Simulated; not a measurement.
# YSe (Fm-3m): vibrational entropy S against temperature, fitted and tested on a withheld row

System: YSe (Fm-3m), 1 Y and 1 Se in the cell. Cell as run: a = 4.023, b = 4.023, c = 4.023 Å, angles 60.0, 60.0, 60.0°, 2 atoms. From the study “YSe (Fm-3m): from the cell to its phonons”.

Method: DFT PBEsol, scalar-relativistic, plane waves, PAW; PAW set soft_1. Settings shared by all rows: cutoff 420 eV, 12×12×12 k-mesh, 4×4×4 q-mesh, Methfessel-Paxton occupations, smearing width 0.2 eV, PAW set soft 1. The phonon runs are without spin polarisation, although the cell has an odd electron count. These are harmonic frequencies at zero temperature: anharmonic shifts, linewidths and thermal expansion are left out.

Harmonic thermodynamic functions per atom, from the density of states. Interpolated from a 4×4×4 q mesh.

The table, with one value held back:

| temperature (K) | vibrational entropy S (J/mol-atom/K) |
| --- | --- |
| 0 | 0.00 |
| 50 | 4.64 |
| 100 | 13.91 |
| 200 | 28.12 |
| 300 | 37.58 |
| 400 | ? |
| 500 | 49.98 |
| 600 | 54.46 |
| 700 | 58.27 |
| 800 | 61.58 |
| 900 | 64.50 |
| 1000 | 67.12 |

Q: Choose a law, fit it, and give the withheld vibrational entropy S (temperature = 400 K).

**Law.** At high temperature the harmonic entropy is S = 3R [ln(T/θ₀) + 1] + b/T², with kθ₀ the geometric mean of ħω, so S − 3R ln T is a straight line in 1/T² (3R = 24.943 J/(mol K), T in K). Only rows from 300 K up are used. In symbols, S − 3R ln T = c0 + c1 (10⁴/T²), with vibrational entropy S in J/mol-atom/K.

**Fit.** Least squares on 7 rows: the means are 0.0338953 for 10⁴/T² and -105.068 for S − 3R ln T; the sums about the means are Sxx = 0.00758787 and Sxy = 0.0370629. So c1 = Sxy/Sxx = 4.8845 and c0 = -105.068 − c1 × 0.0338953 = -105.234.

| temperature (K) | 10⁴/T² | S − 3R ln T | computed | fit | computed − fit |
| --- | --- | --- | --- | --- | --- |
| 300 | 0.11111 | -104.6917 | 37.58 | 37.580 | 0.000 |
| 500 | 0.04 | -105.0335 | 49.98 | 49.975 | 0.005 |
| 600 | 0.027778 | -105.1012 | 54.46 | 54.463 | -0.003 |
| 700 | 0.020408 | -105.1362 | 58.27 | 58.272 | -0.002 |
| 800 | 0.015625 | -105.1569 | 61.58 | 61.579 | 0.001 |
| 900 | 0.012346 | -105.1749 | 64.50 | 64.501 | -0.001 |
| 1000 | 0.01 | -105.1829 | 67.12 | 67.118 | 0.002 |

The intercept is 3R (1 − ln θ₀), so θ₀ = exp(1 − c0/3R) = 185 K, or 128 cm⁻¹.

**Prediction.** At temperature = 400 K, 10⁴/T² = 0.0625, the fit gives S − 3R ln T = -104.9287, so the law predicts 44.519 J/mol-atom/K. The computed value is 44.52 J/mol-atom/K, within one unit of its last digit of the prediction. The row lies between fitted rows, so this is an interpolation.

Run time: 5 min on 4 threads of Intel Xeon 6975P-C (Granite Rapids), shared host (DFPT phonons, PBEsol, YSe, 2 atoms, k-mesh 12×12×12, cutoff 420 eV, q-mesh 4×4×4).

[Hosts, paths, dates, database ids (printed as entryN), source tags and the programs' standing remarks are cut or masked in the printed files.]
